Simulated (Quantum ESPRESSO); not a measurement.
# Monolayer GaS, strain +4 %: surface electronic structure, part 4 of 4

Aim: the bands that angle-resolved photoemission would see on monolayer GaS, strain +4 %, and the vacuum level.

Quantum ESPRESSO 7.5; DFT, PBEsol, plane waves, ultrasoft GBRV pseudopotentials, scalar-relativistic.

So far, gap on the k-mesh (eV): step 3 (relaxing the atoms) 1.59; step 4 (self-consistent run) 1.58.

## (6) Bands by layer

The bands are solved at chosen points on the fixed potential, and their plane-wave coefficients give each state's share by layer.

Contents of bands.in:

```
&control
  calculation = 'bands'
  prefix = 'pes'
  outdir = './tmp'
  pseudo_dir = './pp'
  verbosity = 'high'
/
&system
  ibrav = 0
  nat = 4
  ntyp = 2
  ecutwfc = 40.0
  ecutrho = 200.0
  occupations = 'smearing'
  nbnd = 33
  smearing = 'fd'
  degauss = 0.00147
/
&electrons
  conv_thr = 2.4e-08
  mixing_beta = 0.3
  electron_maxstep = 120
  mixing_mode = 'local-TF'
  diago_full_acc = .true.
/
ATOMIC_SPECIES
S 32.0600 s_pbesol_v1.4.uspp.F.UPF
Ga 69.7230 ga_pbesol_v1.4.uspp.F.UPF
CELL_PARAMETERS angstrom
 3.728400040 0.000000000 0.000000000
 -1.864200020 3.228887650 0.000000000
 0.000000000 0.000000000 19.649999270
ATOMIC_POSITIONS crystal
S 0.666666670 0.333333330 0.612748830
Ga 0.333333330 0.666666670 0.561840490
Ga 0.333333330 0.666666670 0.438159510
S 0.666666670 0.333333330 0.387251170
K_POINTS crystal
48
 0.33333333 0.33333333 0.00000000 1
 0.31666667 0.31666667 0.00000000 1
 0.30000000 0.30000000 0.00000000 1
 0.28333333 0.28333333 0.00000000 1
 0.26666667 0.26666667 0.00000000 1
 0.25000000 0.25000000 0.00000000 1
 ! [... 40 more points ...]
 0.36666667 0.26666667 0.00000000 1
 0.35000000 0.30000000 0.00000000 1
```

Launch:

```console
$ OMP_NUM_THREADS=1 mpirun -n 4 pw.x -nk 4 -in bands.in > bands.out
```

The log of the run:

```text
[banner, memory and clock lines left out]
Program PWSCF v.7.5 starts

          URL

     Atomic positions and unit cell read from directory:
     ./tmp/pes.save/

     Message from routine setup:
     using ibrav=0 with symmetry is DISCOURAGED, use correct ibrav instead

     G-vector sticks info

     bravais-lattice index     =            0
     lattice parameter (alat)  =       7.0457  a.u.
     unit-cell volume          =    1596.3737 (a.u.)^3
     number of atoms/cell      =            4
     number of atomic types    =            2
     number of electrons       =        50.00
     number of Kohn-Sham states=           33
     kinetic-energy cutoff     =      40.0000  Ry
     charge density cutoff     =     200.0000  Ry
     Exchange-correlation= SLA  PW   PSX  PSC
                           (   1   4  10   8   0   0   0)

     celldm(1)=   7.045655  celldm(2)=   0.000000  celldm(3)=   0.000000
     celldm(4)=   0.000000  celldm(5)=   0.000000  celldm(6)=   0.000000

     crystal axes: (cart. coord. in units of alat)
               a(1) = (   1.000000   0.000000   0.000000 )
               a(2) = (  -0.500000   0.866025   0.000000 )
               a(3) = (   0.000000   0.000000   5.270357 )

     reciprocal axes: (cart. coord. in units 2 pi/alat)
               b(1) = (  1.000000  0.577351 -0.000000 )
               b(2) = (  0.000000  1.154701  0.000000 )
               b(3) = (  0.000000 -0.000000  0.189740 )

     PseudoPot. # 1 for S  read from file:
     ./pp/s_pbesol_v1.4.uspp.F.UPF
     Pseudo is Ultrasoft + core correction, Zval =  6.0
     Generated by new atomic code, or converted to UPF format
     Using radial grid of  907 points,  6 beta functions with:
                l(1) =   0
                l(2) =   0
                l(3) =   1
                l(4) =   1
                l(5) =   2
                l(6) =   2
     Q(r) pseudized with  8 coefficients,  rinner =    1.300   1.300   1.300
                                                       1.300   1.300

     PseudoPot. # 2 for Ga read from file:
     ./pp/ga_pbesol_v1.4.uspp.F.UPF
     Pseudo is Ultrasoft + core correction, Zval = 19.0
     Generated by new atomic code, or converted to UPF format
     Using radial grid of  871 points,  6 beta functions with:
                l(1) =   0
                l(2) =   0
                l(3) =   1
                l(4) =   1
                l(5) =   2
                l(6) =   2
     Q(r) pseudized with  8 coefficients,  rinner =    1.250   1.250   1.250
                                                       1.250   1.250

     atomic species   valence    mass     pseudopotential
     S                 6.00    32.06000     S ( 1.00)
     Ga               19.00    69.72300     Ga( 1.00)

     12 Sym. Ops. (no inversion) found

                                    s                        frac. trans.

      isym =  1     identity

 cryst.   s( 1) = (     1          0          0      )
                  (     0          1          0      )
                  (     0          0          1      )

 cart.    s( 1) = (  1.0000000  0.0000000  0.0000000 )
                  (  0.0000000  1.0000000  0.0000000 )
                  (  0.0000000  0.0000000  1.0000000 )

      isym =  2     180 deg rotation - cart. axis [0,1,0]

 cryst.   s( 2) = (    -1          0          0      )
                  (     1          1          0      )
                  (     0          0         -1      )

 cart.    s( 2) = ( -1.0000000  0.0000000  0.0000000 )
                  (  0.0000000  1.0000000  0.0000000 )
                  (  0.0000000  0.0000000 -1.0000000 )

      isym =  3     120 deg rotation - cryst. axis [0,0,1]

 cryst.   s( 3) = (     0          1          0      )
                  (    -1         -1          0      )
                  (     0          0          1      )

 cart.    s( 3) = ( -0.5000000 -0.8660258  0.0000000 )
[...]
isym =  4     120 deg rotation - cryst. axis [0,0,-1]

 cryst.   s( 4) = (    -1         -1          0      )
[...]
cart.    s( 4) = ( -0.5000000  0.8660258  0.0000000 )
[...]
isym =  5     180 deg rotation - cryst. axis [1,-1,0]

 cryst.   s( 5) = (     0         -1          0      )
[...]
cart.    s( 5) = (  0.5000000 -0.8660258  0.0000000 )
[...]
isym =  6     180 deg rotation - cryst. axis [2,1,0]

 cryst.   s( 6) = (     1          1          0      )
[...]
cart.    s( 6) = (  0.5000000  0.8660258  0.0000000 )
[...]
isym =  7     inv. 180 deg rotation - cart. axis [0,0,1]

 cryst.   s( 7) = (     1          0          0      )
[...]
cart.    s( 7) = (  1.0000000  0.0000000  0.0000000 )
[...]
isym =  8     inv. 180 deg rotation - cart. axis [1,0,0]

 cryst.   s( 8) = (    -1          0          0      )
[...]
cart.    s( 8) = ( -1.0000000  0.0000000  0.0000000 )
[...]
isym =  9     inv.  60 deg rotation - cryst. axis [0,0,1]

 cryst.   s( 9) = (    -1         -1          0      )
[...]
cart.    s( 9) = ( -0.5000000  0.8660258  0.0000000 )
[...]
isym = 10     inv.  60 deg rotation - cryst. axis [0,0,-1]

[...]
Crystallographic axes

     site n.     atom                  positions (cryst. coord.)
         1        S      tau(   1) = (  0.6666667  0.3333333  0.6127488  )
         2        Ga     tau(   2) = (  0.3333333  0.6666667  0.5618405  )
         3        Ga     tau(   3) = (  0.3333333  0.6666667  0.4381595  )
         4        S      tau(   4) = (  0.6666667  0.3333333  0.3872512  )

     number of k points=    48  Fermi-Dirac smearing, width (Ry)=  0.0015
                       cart. coord. in units 2pi/alat
        k(    1) = (   0.3333333   0.5773505   0.0000000), wk =   0.0416667
        k(    2) = (   0.3166667   0.5484830   0.0000000), wk =   0.0416667
        k(    3) = (   0.3000000   0.5196155   0.0000000), wk =   0.0416667
        k(    4) = (   0.2833333   0.4907480   0.0000000), wk =   0.0416667
        k(    5) = (   0.2666667   0.4618804   0.0000000), wk =   0.0416667
        k(    6) = (   0.2500000   0.4330129   0.0000000), wk =   0.0416667
        k(    7) = (   0.2333333   0.4041454   0.0000000), wk =   0.0416667
        k(    8) = (   0.2166667   0.3752779   0.0000000), wk =   0.0416667
        k(    9) = (   0.2000000   0.3464103   0.0000000), wk =   0.0416667
        k(   10) = (   0.1833333   0.3175428   0.0000000), wk =   0.0416667
[...]
cryst. coord.
[...]
k(   44) = (   0.4166667   0.1666667   0.0000000), wk =   0.0416667
        k(   45) = (   0.4000000   0.2000000   0.0000000), wk =   0.0416667
        k(   46) = (   0.3833333   0.2333333   0.0000000), wk =   0.0416667
        k(   47) = (   0.3666667   0.2666667   0.0000000), wk =   0.0416667
        k(   48) = (   0.3500000   0.3000000   0.0000000), wk =   0.0416667

     Dense  grid:    76115 G-vectors     FFT dimensions: (  32,  32, 180)

     Smooth grid:    54515 G-vectors     FFT dimensions: (  30,  30, 150)

     Dynamical RAM for                 wfc:       3.43 MB

     Dynamical RAM for     wfc (w. buffer):       3.43 MB

     Dynamical RAM for           str. fact:       2.32 MB

     Dynamical RAM for           local pot:       0.00 MB

     Dynamical RAM for          nlocal pot:       7.49 MB

     Dynamical RAM for                qrad:       2.27 MB

     Dynamical RAM for          rho,v,vnew:       7.70 MB

     Dynamical RAM for           G-vectors:       4.77 MB

     Dynamical RAM for          h,s,v(r/c):       0.20 MB

     Dynamical RAM for          <psi|beta>:       0.04 MB

     Dynamical RAM for                 psi:       6.87 MB

     Dynamical RAM for                hpsi:       6.87 MB

     Dynamical RAM for                spsi:       6.87 MB

     Dynamical RAM for      wfcinit/wfcrot:       6.89 MB

     Dynamical RAM for           addusdens:      55.46 MB

     The potential is recalculated from file :
     ./tmp/pes.save/charge-density

     negative rho (up, down):  3.520E-04 0.000E+00
     Starting wfcs are   32 randomized atomic wfcs +    1 random wfcs

     Band Structure Calculation
     Davidson diagonalization with overlap

     Computing kpt #:     1  of    12 on this pool

     Computing kpt #:     2  of    12 on this pool

     Computing kpt #:     3  of    12 on this pool

     Computing kpt #:     4  of    12 on this pool

     Computing kpt #:     5  of    12 on this pool

     Computing kpt #:     6  of    12 on this pool

     Computing kpt #:     7  of    12 on this pool

     Computing kpt #:     8  of    12 on this pool

     Computing kpt #:     9  of    12 on this pool
     c_bands:  1 eigenvalues not converged

     Computing kpt #:    10  of    12 on this pool

     Computing kpt #:    11  of    12 on this pool

     Computing kpt #:    12  of    12 on this pool

     ethr =  4.80E-11,  avg # of iterations = 56.5

     End of band structure calculation

          k = 0.3333 0.5774 0.0000 (  6879 PWs)   bands (ev):

   -95.1479 -95.1479 -95.1468 -95.1468 -95.1183 -95.1018 -16.0364 -15.9674
   -15.8974 -15.8164 -15.7413 -15.7083 -15.6971 -15.6038 -15.6014 -15.4657
   -13.1446 -13.0331  -8.3856  -7.3720  -5.8200  -5.3886  -3.8101  -3.0898
    -2.9489   1.2545   2.2403   3.4814   4.4748   4.8921   5.7784   6.5958
     6.8590

          k = 0.3167 0.5485 0.0000 (  6881 PWs)   bands (ev):

   -95.1479 -95.1479 -95.1469 -95.1468 -95.1183 -95.1019 -16.0362 -15.9671
   -15.8974 -15.8162 -15.7416 -15.7079 -15.6971 -15.6055 -15.5997 -15.4659
   -13.1536 -13.0407  -8.3824  -7.3697  -5.7936  -5.3615  -3.8410  -3.0956
    -2.9224   1.2709   2.2295   3.4669   4.4759   4.8327   5.7440   6.5877
     6.7054

          k = 0.3000 0.5196 0.0000 (  6863 PWs)   bands (ev):

   -95.1479 -95.1478 -95.1469 -95.1467 -95.1182 -95.1019 -16.0356 -15.9659
   -15.8974 -15.8155 -15.7425 -15.7072 -15.6973 -15.6079 -15.5973 -15.4665
[...]
6.5373

          k = 0.2833 0.4907 0.0000 (  6849 PWs)   bands (ev):

[...]
6.4347

          k = 0.2667 0.4619 0.0000 (  6863 PWs)   bands (ev):

[...]
6.2822

          k = 0.2500 0.4330 0.0000 (  6837 PWs)   bands (ev):

[...]
6.0985

          k = 0.2333 0.4041 0.0000 (  6829 PWs)   bands (ev):

[...]
6.1694

          k = 0.2167 0.3753 0.0000 (  6825 PWs)   bands (ev):

[...]
6.2367

          k = 0.2000 0.3464 0.0000 (  6825 PWs)   bands (ev):

[...]
6.0651

          k = 0.1833 0.3175 0.0000 (  6825 PWs)   bands (ev):

[...]
5.8068

[...]
k = 0.4167 0.4330 0.0000 (  6849 PWs)   bands (ev):

[...]
7.2637

          k = 0.4000 0.4619 0.0000 (  6839 PWs)   bands (ev):

[...]
7.1156

          k = 0.3833 0.4907 0.0000 (  6857 PWs)   bands (ev):

[...]
6.9518

          k = 0.3667 0.5196 0.0000 (  6857 PWs)   bands (ev):

[...]
-2.8828   1.3099   2.1752   3.4250   4.4299   4.6092   5.5431   6.6783
     6.8196

          k = 0.3500 0.5485 0.0000 (  6871 PWs)   bands (ev):

   -95.1479 -95.1479 -95.1469 -95.1467 -95.1183 -95.1019 -16.0363 -15.9672
   -15.8974 -15.8161 -15.7417 -15.7078 -15.6971 -15.6056 -15.5996 -15.4659
   -13.1524 -13.0397  -8.3852  -7.3730  -5.7924  -5.3595  -3.8361  -3.0949
    -2.9281   1.2699   2.2257   3.4671   4.4716   4.8179   5.7122   6.6123
     6.7935

     XML data file, pseudopotentials, collected wavefunctions

                                        0.00s GPU  (     780 calls)
```

It took 46 s on 4 MPI ranks of Arm Neoverse V2, shared host; 3.1 min of CPU time.

A(k,E), total over k along the path and E. Zero: valence-band maximum.

Ten even steps from '0' (0.07 eV⁻¹) to '9' (3.95 eV⁻¹), each cell a mean:
```
221123355532323456765322345222
112332211235554332113455543211
111112233331112210000000000011
223345554320001210000000001322
223221123222222245421100134322
100000000221112211244444431011
000000000012221000001122100000
000000000000100000000000000000
000000000000000000000000000000
000000122222222222100000000000
000022211111221111221000000000
112210000123542100002222222111
553211013589998643211233344455
321223576651114556776554322223
123224533311111332223445553321
002565332222222323222333344210
334321122100000022121100013433
332000220000000001200000000133
000002100000000000120000000000
111221000000000000012100000001
222112222222222222211222222222
112221000000000000012211111111
```
Columns: k along the path (Å⁻¹) from 0 to 2.66; rows upwards: E (eV) from -6.82 to 5.35.

A(k,E), top over k along the path and E. Zero: valence-band maximum.

Values in eV⁻¹, 12 rows by 16 columns, each cell a mean:
```
0.23 0.28 0.38 0.47 0.55 0.52 0.58 0.54 0.62 0.68 0.62 0.58 0.55 0.64 0.48 0.24
0.30 0.33 0.42 0.53 0.57 0.41 0.23 0.29 0.33 0.12 0.09 0.11 0.15 0.14 0.24 0.30
0.22 0.25 0.27 0.34 0.43 0.42 0.38 0.40 0.54 0.58 0.45 0.30 0.23 0.45 0.37 0.23
0.04 0.04 0.04 0.04 0.07 0.28 0.39 0.37 0.14 0.10 0.22 0.38 0.44 0.19 0.05 0.04
0.02 0.03 0.03 0.05 0.08 0.10 0.13 0.11 0.09 0.06 0.05 0.05 0.05 0.04 0.03 0.02
0.04 0.06 0.19 0.28 0.30 0.34 0.40 0.37 0.32 0.29 0.24 0.09 0.06 0.05 0.05 0.04
0.46 0.42 0.22 0.13 0.32 0.85 1.38 1.14 0.59 0.28 0.22 0.35 0.40 0.41 0.44 0.45
0.45 0.39 0.48 0.92 1.03 0.81 0.31 0.55 0.92 0.96 1.02 0.97 0.93 0.69 0.46 0.46
0.24 0.59 0.87 0.55 0.52 0.39 0.34 0.36 0.49 0.45 0.36 0.39 0.42 0.61 0.55 0.24
0.59 0.37 0.15 0.33 0.21 0.06 0.05 0.05 0.10 0.35 0.17 0.07 0.06 0.08 0.32 0.59
0.22 0.28 0.37 0.19 0.11 0.09 0.08 0.08 0.10 0.13 0.33 0.24 0.10 0.11 0.16 0.21
0.36 0.34 0.28 0.20 0.13 0.12 0.13 0.13 0.12 0.17 0.26 0.35 0.39 0.39 0.38 0.37
```
Columns: k along the path (Å⁻¹) from 0 to 2.66; rows upwards: E (eV) from -6.82 to 5.35.

A(k,E), middle over k along the path and E. Zero: valence-band maximum.

Values in eV⁻¹, 12 rows by 16 columns, each cell a mean:
```
0.46 0.41 0.34 0.34 0.39 0.42 0.49 0.45 0.50 0.60 0.62 0.62 0.60 0.69 0.51 0.46
0.28 0.30 0.41 0.45 0.44 0.35 0.21 0.27 0.24 0.08 0.07 0.10 0.13 0.12 0.21 0.28
0.47 0.46 0.37 0.28 0.21 0.15 0.14 0.14 0.26 0.37 0.27 0.16 0.13 0.34 0.50 0.47
0.07 0.05 0.04 0.03 0.03 0.08 0.11 0.11 0.05 0.07 0.19 0.30 0.33 0.17 0.06 0.07
0.03 0.03 0.03 0.04 0.05 0.05 0.05 0.05 0.05 0.04 0.04 0.04 0.04 0.03 0.03 0.03
0.04 0.07 0.21 0.26 0.22 0.20 0.19 0.20 0.21 0.25 0.24 0.09 0.05 0.05 0.04 0.04
0.45 0.39 0.17 0.06 0.06 0.12 0.16 0.14 0.09 0.07 0.12 0.32 0.37 0.39 0.42 0.45
0.30 0.22 0.15 0.22 0.21 0.14 0.06 0.09 0.18 0.21 0.24 0.25 0.26 0.26 0.28 0.30
0.08 0.24 0.38 0.23 0.16 0.14 0.15 0.15 0.15 0.17 0.24 0.30 0.32 0.31 0.19 0.08
0.18 0.13 0.06 0.10 0.07 0.03 0.03 0.03 0.04 0.10 0.08 0.05 0.04 0.04 0.12 0.18
0.07 0.08 0.10 0.12 0.20 0.19 0.17 0.18 0.20 0.15 0.11 0.07 0.04 0.04 0.05 0.06
0.18 0.22 0.28 0.30 0.27 0.30 0.33 0.32 0.28 0.29 0.30 0.21 0.14 0.14 0.16 0.17
```
Columns: k along the path (Å⁻¹) from 0 to 2.66; rows upwards: E (eV) from -6.82 to 5.35.

Peaks of A(k,E) at the labelled points: for each region the eleven nearest the zero at most, each over 6 % of that point's highest, and the highest may be left out; weight and spread sum the levels within three half widths or 0.3 eV, so near peaks share levels. Peaks of the spectral function, the first 40 of 67 rows:

| point | weight on | E (eV) | A (1/eV) | weight near the peak | rms spread of levels (eV) |
| --- | --- | --- | --- | --- | --- |
| K | total | -5.92 | 1.707 | 1 | 0 |
| K | total | -4.36 | 1.952 | 2 | 0.216 |
| K | total | -3.96 | 1.955 | 2 | 0.216 |
| K | total | -2.36 | 1.844 | 1 | 0 |
| K | total | -1.58 | 2.961 | 2 | 0.07 |
| K | total | 2.7 | 1.691 | 1 | 0 |
| K | total | 3.68 | 1.724 | 1 | 0 |
| K | total | 4.94 | 1.741 | 1 | 0 |
| K | top | -5.92 | 0.759 | 0.45 | 0 |
| K | top | -4.36 | 0.827 | 0.878 | 0.215 |
| K | top | -3.96 | 0.88 | 0.878 | 0.215 |
| K | top | -2.36 | 0.698 | 0.38 | 0 |
| K | top | -1.6 | 1.025 | 0.675 | 0.067 |
| K | top | 2.7 | 0.38 | 0.217 | 0 |
| K | top | 3.68 | 0.605 | 0.359 | 0 |
| K | top | 4.94 | 0.403 | 0.218 | 0 |
| K | middle | -5.92 | 0.189 | 0.1 | 0 |
| K | middle | -4.36 | 0.298 | 0.244 | 0.203 |
| K | middle | -3.98 | 0.196 | 0.244 | 0.203 |
| K | middle | -2.36 | 0.448 | 0.24 | 0 |
| K | middle | -1.52 | 1.003 | 0.649 | 0.054 |
| K | middle | 2.7 | 0.931 | 0.566 | 0 |
| K | middle | 3.68 | 0.514 | 0.283 | 0 |
| K | middle | 4.92 | 0.935 | 0.564 | 0 |
| Γ | total | -5.98 | 1.616 | 1 | 0 |
| Γ | total | -3.12 | 1.695 | 1 | 0 |
| Γ | total | -1.38 | 5.868 | 4 | 0.064 |
| Γ | total | -0.16 | 1.809 | 1 | 0 |
| Γ | total | 1.58 | 1.722 | 1 | 0 |
| Γ | total | 2.72 | 1.73 | 1 | 0 |
| Γ | total | 4.54 | 3.395 | 2 | 0 |
| Γ | top | -5.98 | 0.345 | 0.21 | 0 |
| Γ | top | -3.12 | 0.696 | 0.408 | 0 |
| Γ | top | -1.38 | 2.784 | 1.903 | 0.064 |
| Γ | top | -0.16 | 0.707 | 0.382 | 0 |
| Γ | top | 1.58 | 0.757 | 0.442 | 0 |
| Γ | top | 2.72 | 0.733 | 0.426 | 0 |
| Γ | top | 4.54 | 1.082 | 0.631 | 0 |
| Γ | middle | -5.98 | 0.926 | 0.581 | 0 |
| Γ | middle | -3.14 | 0.303 | 0.184 | 0 |

States with weight above 0.08 nearest the zero at K of the zone, within the window kept, -7.1 to 5.5 eV (levels that the program groups as degenerate share a row):

| E (eV) | weight, total | weight, top | weight, middle |
| --- | --- | --- | --- |
| -6.94 | 1.00 | 0.34 | 0.33 |
| -5.92 | 1.00 | 0.45 | 0.10 |
| -4.37 | 1.00 | 0.42 | 0.16 |
| -3.94 | 1.00 | 0.46 | 0.08 |
| -2.36 | 1.00 | 0.38 | 0.24 |
| -1.64 | 1.00 | 0.44 | 0.12 |
| -1.50 | 1.00 | 0.23 | 0.53 |
| 2.71 | 1.00 | 0.22 | 0.57 |
| 3.69 | 1.00 | 0.36 | 0.28 |
| 4.93 | 1.00 | 0.22 | 0.56 |

States with weight above 0.08 nearest the zero at Γ of the zone, within the window kept, -7.1 to 5.5 eV (levels that the program groups as degenerate share a row):

| E (eV) | weight, total | weight, top | weight, middle |
| --- | --- | --- | --- |
| -5.97 | 1.00 | 0.21 | 0.58 |
| -3.13 | 1.00 | 0.41 | 0.18 |
| -1.44 | 2.00 | 0.94 | 0.12 |
| -1.31 | 2.00 | 0.96 | 0.07 |
| -0.15 | 1.00 | 0.38 | 0.24 |
| 1.58 | 1.00 | 0.44 | 0.12 |
| 2.72 | 1.00 | 0.43 | 0.15 |
| 4.55 | 2.00 | 0.63 | 0.74 |

States with weight above 0.08 nearest the zero at M of the zone, within the window kept, -7.1 to 5.5 eV (levels that the program groups as degenerate share a row):

| E (eV) | weight, total | weight, top | weight, middle |
| --- | --- | --- | --- |
| -6.11 | 1.00 | 0.45 | 0.10 |
| -3.16 | 1.00 | 0.32 | 0.37 |
| -2.63 | 1.00 | 0.45 | 0.10 |
| -2.37 | 1.00 | 0.47 | 0.06 |
| -1.86 | 1.00 | 0.43 | 0.13 |
| -1.29 | 1.00 | 0.29 | 0.43 |
| 2.06 | 1.00 | 0.33 | 0.35 |
| 2.29 | 1.00 | 0.42 | 0.16 |
| 4.55 | 1.00 | 0.36 | 0.28 |
| 4.72 | 1.00 | 0.33 | 0.34 |

## (7) What came out

| Item | Value |
| --- | --- |
| ionisation potential | 6.02 eV |
| electron affinity (Kohn–Sham) | 4.44 eV |

What this shows: The valence top of monolayer GaS, strain +4 % lies 6.02 eV below the vacuum and the lowest empty level 4.44 eV. The gap on the path is indirect, from a point between K and Γ to Γ. The scalar-relativistic gap is 0.11 eV wider than in the crystal as given, the usual direction, since the bands that disperse along the stacking narrow in few sheets; relaxation of the sheet may add to it. The strain counts from the parent's lattice, not from this functional's own. The affinity uses the Kohn–Sham gap, which is too small, so the true affinity is lower and the true ionisation potential usually higher.

[Logs are printed without paths, hosts, clocks, repeated set-up lines and the standing remarks that a program may print on its own settings, such as how far it seeks lower states.]

[Hosts, paths, dates, database ids (printed as entryN), source tags and the programs' standing remarks are cut or masked in the printed files.]

[Maps of the electrostatic potential energy from the unnamed code leave out the sawtooth potential of an applied field or a dipole correction, so their vacuum need not be flat; work functions include it.]
